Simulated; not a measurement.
Records of electronic-structure calculations.

```json
{"subject": "Dielectric function and optical constants of MnF2", "lattice_ang": [[4.8738, 0.0, 0.0], [0.0, 4.8738, 0.0], [0.0, 0.0, 3.3107]], "atoms": [["Mn", 0.5, 0.5, 0.5], ["Mn", 0.0, 0.0, 0.0], ["F", 0.8053, 0.1947, 0.5], ["F", 0.6947, 0.6947, 0.0], ["F", 0.1947, 0.8053, 0.5], ["F", 0.3053, 0.3053, 0.0]], "method": "DFT, PBE, plane-wave PAW, default files, scalar-relativistic, independent-particle optical response without local fields", "program": "unnamed code", "settings": "response mesh 6×6×6, line width 0.15 eV, cutoff 420 eV, Fermi-Dirac occupations, smearing width 0.05 eV, collinear spin, starting moments 4 4 0 0 0 0 μB", "cost": "1 run, 1.7 min in all on 4 threads of Intel Xeon at 2.50GHz (Skylake/Cascade Lake), shared host (the runs of this entry)", "notes": "In doubt: warnings of the run leave room for a lower electronic state, so energies may not be the lowest and differences between runs may mislead. The run is spin-polarised, with a total moment of 10.00 μB a cell (absolute 10.00). The program’s warnings: optics gap not shown off mesh and other magnetic order. Excitons and phonon-assisted transitions are missing, and so are local fields; PBE gaps are as a rule too small, which pulls the onset down and ε∞ up. Distinct maxima of Im ε, read by a parabola through the highest points, lie at 7.03 eV (2.0), 7.87 eV (2.7), 8.95 eV (2.7) and 12.88 eV (1.4) for E ∥ x or y. The magnetic state comes from one start and need not be the lowest.", "results": {"electronic_dielectric_constant_eps_infinity_mean_over_x_y_and_z_by_symmetry_where_fewer_were_run_independent_particles": "2.67", "absorption_onset_first_axis_alpha_over_1e4_cm_minus1_or_the_direct_gap_if_that_lies_higher": "3.01 eV", "main_peak_of_im_epsilon_first_axis": "7.87 eV", "photocurrent_from_vertical_transitions_in_a_film_500_nm_thick_on_a_perfect_mirror_two_passes_am1p5g_no_front_reflection_all_carriers_collected": "8.38 mA/cm²"}}
```

[Logs are printed without paths, hosts, clocks, repeated set-up lines and the standing remarks that a program may print on its own settings, such as how far it seeks lower states.]

[Hosts, paths, dates, database ids (printed as entryN), source tags and the programs' standing remarks are cut or masked in the printed files.]
